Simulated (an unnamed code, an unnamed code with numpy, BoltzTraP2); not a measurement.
# NaHO: band edges, effective masses and transport, part 4 of 4

How do electrons and holes move in NaHO? Find the band edges, their curvature and the transport coefficients against doping.

unnamed code; DFT PBEsol, scalar-relativistic, plane waves, PAW.

So far, gap on the ground-state mesh (eV): step 2 (a first look on a coarse mesh) 3.20; step 3 (relaxation) 3.40; step 4 (tight relaxation) 3.40; step 6 (effective masses) 3.40. Also hole density-of-states mass at 300 K (m_e): step 7 (Boltzmann transport at constant relaxation time) 8.16.

### Step 8. The same bands in BoltzTraP2

A public code on the same bands checks the own sums.

This step: DFT PBEsol, scalar-relativistic, plane waves, PAW; rigid bands, constant relaxation time (BoltzTraP2 26.3.1).

Launch:

```
btp2 -vv -n 2 interpolate -m 8 -e -0.13 -E 0.13 boltztrap.boltztrap
btp2 -vv -n 2 integrate interpolation.bt2 250:800:250
```

Numbers of over 12 decimals in the logs are rounded to 6 here.

Log:

```text
[... loader messages cut ...]
INFO    │ successfully loaded a VASP calculation
INFO    │ Fermi energy: 0.140535
INFO    │ Number of independent second-order linear response tensors: 2
INFO    │ Nvalence (before BANDANA) = 16.0
INFO    │ BANDANA output
INFO    │ 6 0.023165 0.078016 True
INFO    │ 7 0.045878 0.078016 True
INFO    │ 8 0.203054 0.384587 True
INFO    │ Nvalence (after BANDANA chops off low and high lying bands) = 4.0
INFO    │ there are 344 irreducible k points in the input
INFO    │ 2752 irreducible k points have been requested
INFO    │ 12 unique rotations
INFO    │ 33024 total k points in the sphere
INFO    │ 2951 irreducible k points have been generated
INFO    │ the interpolation took 0.638 s
INFO    │ about to save the results to <dir>
INFO    │ saving the results took 0.0785 s
INFO    │ successfully loaded a BT2 calculation
INFO    │ Fermi energy: 0.140535
INFO    │ sucessfully loaded interpolation.bt2
INFO    │ rebuilding the bands took 0.322 s
INFO    │ computing the DOS took 0.13 s
INFO    │ smoothing the DOS took 0.00084 s
INFO    │ Temperatures: [250. 500. 750.]
INFO    │ Fermi level from DFT: 0.140535
INFO    │ Refined Fermi level: 0.140637
INFO    │ Intrinsic chemical potential for each T: [0.14063713 0.14063713 0.14063713]
INFO    │ Chemical potentials: [0.04487903 0.04527472 0.04567042 0.04606611 0.04646181 0.0468575
INFO    │  ...
INFO    │ computing the FD moments took 0.305 s
INFO    │ trace output file: interpolation.trace
INFO    │ conductivity/seebeck output file: interpolation.condtens
INFO    │ Hall coefficient output file: interpolation.halltens
INFO    │ JSON output file: interpolation.btj
```

Run time: 5.4 s. Hardware: 2 threads of Arm Neoverse V1, shared host; peak memory 0.33 GiB; 5.7 s of CPU time.

Resolved: 1.6 or more steps of the interpolation mesh to the thermal or Fermi wavevector, and some 400 points in the thermal shell; interpolated between the rows of .condtens and .halltens to the stated doping; y agrees with x. Transport, by row:

```
T (K)  doping (cm^-3, + holes)  mu - E_VBM (eV)  S x (uV/K)  S z (uV/K)  sigma/tau x (1/(Ω m s))  sigma/tau z (1/(Ω m s))  kappa_e/tau x (W/(m K s))  kappa_e/tau z (W/(m K s))  R_H xyz, B along z (cm³/C)  resolved by the mesh
  250                 -1.00e21            4.125        -0.5       -24.3                  4.79e19                  4.20e19                    3.06e14                    2.96e14                    -0.00644                    no
  250                 -3.00e20            3.751         -27        -3.1                  1.76e19                  1.56e19                    1.05e14                    9.36e13                     -0.0207                    no
  250                 -1.00e20            3.574       -39.1       -53.1                  6.43e18                  6.03e18                    3.56e13                    2.70e13                     -0.0612                    no
  250                 -3.00e19            3.477        -103      -101.2                  1.99e18                  1.86e18                    1.05e13                    8.19e12                      -0.206                    no
  250                 -1.00e19            3.429      -174.6      -186.6                  6.71e17                  5.67e17                    3.46e12                    2.88e12                      -0.619                    no
  250                 -1.00e18            3.368        -358      -372.1                  7.08e16                  5.70e16                    3.22e11                    2.64e11                       -5.91                    no
  250                  1.00e18           0.1312       739.1       740.3                  1.15e16                  6.85e15                    5.24e10                    3.40e10                        7.85                   yes
  250                  1.00e19           0.0814         541       542.2                  1.15e17                  6.85e16                    5.27e11                    3.42e11                       0.784                   yes
  250                  3.00e19           0.0574       446.7       448.2                  3.44e17                  2.05e17                    1.58e12                    1.03e12                       0.261                   yes
  250                  1.00e20           0.0303       344.3       346.5                  1.14e18                  6.80e17                    5.32e12                    3.43e12                      0.0779                   yes
  250                  3.00e20           0.0034       253.4       257.3                  3.40e18                  2.02e18                    1.61e13                    1.03e13                      0.0257                   yes
  250                  1.00e21          -0.0332       162.8       169.3                  1.10e19                  6.60e18                    5.47e13                    3.46e13                     0.00742                   yes
  500                 -1.00e21            4.124       -21.1       -26.3                  4.90e19                  4.60e19                    6.06e14                    5.98e14                     -0.0063                   yes
  500                 -3.00e20            3.747       -49.3       -50.9                  1.74e19                  1.55e19                    2.00e14                    1.85e14                     -0.0207                    no
  500                 -1.00e20            3.566       -94.8       -94.9                  6.19e18                  5.49e18                    6.72e13                    5.87e13                     -0.0627                    no
  500                 -3.00e19            3.457      -173.6      -173.3                  1.94e18                  1.71e18                    1.89e13                    1.66e13                      -0.207                    no
  500                 -1.00e19            3.392      -258.5        -261                  6.55e17                  5.74e17                    6.17e12                    5.24e12                      -0.619                    no
  500                 -1.00e18            3.285      -451.6      -456.2                  6.63e16                  5.73e16                    6.10e11                    5.12e11                       -6.15                    no
  500                  1.00e18           0.3109       829.8       838.3                  1.03e16                  6.42e15                    8.26e10                    5.50e10                         7.1                   yes
  500                  1.00e19           0.2116       631.6       640.1                  1.03e17                  6.42e16                    8.32e11                    5.55e11                       0.709                   yes
  500                  3.00e19            0.164       537.1       545.6                  3.08e17                  1.93e17                    2.50e12                    1.67e12                       0.236                   yes
  500                  1.00e20           0.1114       433.8       442.4                  1.03e18                  6.42e17                    8.32e12                    5.55e12                      0.0707                   yes
  500                  3.00e20            0.062       340.3       349.1                  3.06e18                  1.92e18                    2.49e13                    1.66e13                      0.0234                   yes
  500                  1.00e21           0.0032       240.6       249.5                  1.00e19                  6.34e18                    8.27e13                    5.51e13                     0.00686                   yes
  750                 -1.00e21             4.12       -35.4       -37.9                  4.92e19                  4.70e19                    8.81e14                    8.57e14                    -0.00626                   yes
  750                 -3.00e20             3.74       -73.1       -77.4                  1.72e19                  1.55e19                    2.86e14                    2.63e14                     -0.0208                    no
  750                 -1.00e20             3.55      -133.2      -134.4                  6.10e18                  5.39e18                    9.34e13                    8.46e13                     -0.0626                    no
  750                 -3.00e19            3.425      -220.4      -221.3                  1.89e18                  1.67e18                    2.69e13                    2.40e13                      -0.208                   yes
  750                 -1.00e19             3.34      -309.6      -311.2                  6.37e17                  5.60e17                    8.82e12                    7.80e12                      -0.622                   yes
  750                 -1.00e18            3.184      -505.4      -507.5                  6.40e16                  5.62e16                    8.75e11                    7.68e11                       -6.21                   yes
  750                  1.00e18           0.5083       874.7       884.3                  9.31e15                  6.07e15                    9.74e10                    6.80e10                        6.85                   yes
  750                  1.00e19           0.3594       676.5       686.1                  9.31e16                  6.07e16                    9.82e11                    6.86e11                       0.685                   yes
  750                  3.00e19           0.2883       581.9       591.5                  2.79e17                  1.82e17                    2.95e12                    2.06e12                       0.228                   yes
  750                  1.00e20           0.2099       478.3       487.9                  9.29e17                  6.06e17                    9.83e12                    6.87e12                      0.0684                   yes
  750                  3.00e20           0.1373       384.1       393.7                  2.78e18                  1.82e18                    2.95e13                    2.06e13                      0.0227                   yes
  750                  1.00e21           0.0538         282       291.5                  9.12e18                  6.01e18                    9.78e13                    6.86e13                     0.00675                   yes
```

### Step 9. Transport again, with the gap or the interpolation changed

Another number of star functions tests whether the interpolation has settled.

This step: DFT PBEsol, scalar-relativistic, plane waves, PAW (unnamed code with numpy post-processing).

This step gave:

```yaml
hole_density_of_states_mass_at_300_k: 8.19 m_e, all valleys
electron_density_of_states_mass_at_300_k: 0.439 m_e, all valleys; rough where light
```

Mean of the diagonal. The Seebeck coefficient by n-type doping:

```
n-type doping (cm^-3)  300 K (μV/K)  600 K (μV/K)  900 K (μV/K)
               1.0e17             -          -675          -729
               1.0e18             -          -477          -531
               3.0e18             -          -383          -436
               1.0e19             -          -282          -334
               3.0e19             -          -194          -244
               1.0e20             -          -113          -153
               3.0e20         -29.6         -60.5         -88.1
               1.0e21           -18         -29.6           -44
```

Mean of the diagonal. The Seebeck coefficient by p-type doping:

```
p-type doping (cm^-3)  300 K (μV/K)  600 K (μV/K)  900 K (μV/K)
               1.0e17           962          1052          1094
               1.0e18           763           853           896
               3.0e18           668           759           801
               1.0e19           565           655           697
               3.0e19           471           560           603
               1.0e20           368           457           499
               3.0e20           277           363           405
               1.0e21           185           262           302
```

Settings: bands on 15×15×15 points, 818 star functions (2 a point), sums on 60×60×60; no shift of the gap.

For p-type 1e18 cm⁻³ at 900 K the Seebeck coefficient goes from 896 to 896 µV/K.

### Step 10. Outcome

```yaml
gap: 3.402 eV, direct
valence_band_maximum: Γ
conduction_band_minimum: Γ
electron_masses_m: 0.408, 0.408, 0.48
hole_masses_along_100_from_the_top_branch_down_m: 5.84, 0.562
hole_masses_along_001_from_the_top_branch_down_m: 3.75, 3.75
seebeck_coefficient_at_300_k_n_type_1e19_cm_minus3_x_y_z: -197, -197, -198 µV/K
seebeck_coefficient_at_300_k_p_type_1e19_cm_minus3_x_y_z: 566, 566, 571 µV/K
```

In words: NaHO has a direct gap of 3.40 eV at this level, from Γ to Γ, with conductivity masses of 0.43 mₑ (from the curvature) for electrons and 2.9 mₑ (thermal average) for holes. The valence top is 2-fold degenerate, so holes have several branches whose masses depend on direction. At 1e20 cm⁻³ and 300 K the power factor over τ is larger for holes, by a factor of 6.1; equal relaxation times are assumed, which favours heavy bands. Between 1e17 and 1e18 cm⁻³ the Seebeck coefficient of holes falls by 198 µV/K, the (k/e) ln 10 = 198 µV/K a decade of a non-degenerate gas. Semilocal functionals usually give gaps that are too small, and light masses that are too light along with them. An elastic constant combination is negative: this structure is mechanically unstable. Heavy hole masses rest on level differences of a few meV, which the changing plane-wave count disturbs at this cutoff; they can be off by a quarter.

[Launcher and loader lines and one remark on files are left out of these logs.]

[Logs are printed without paths, hosts, clocks, repeated set-up lines and the standing remarks that a program may print on its own settings, such as how far it seeks lower states.]

[Hosts, paths, dates, database ids (printed as entryN), source tags and the programs' standing remarks are cut or masked in the printed files.]
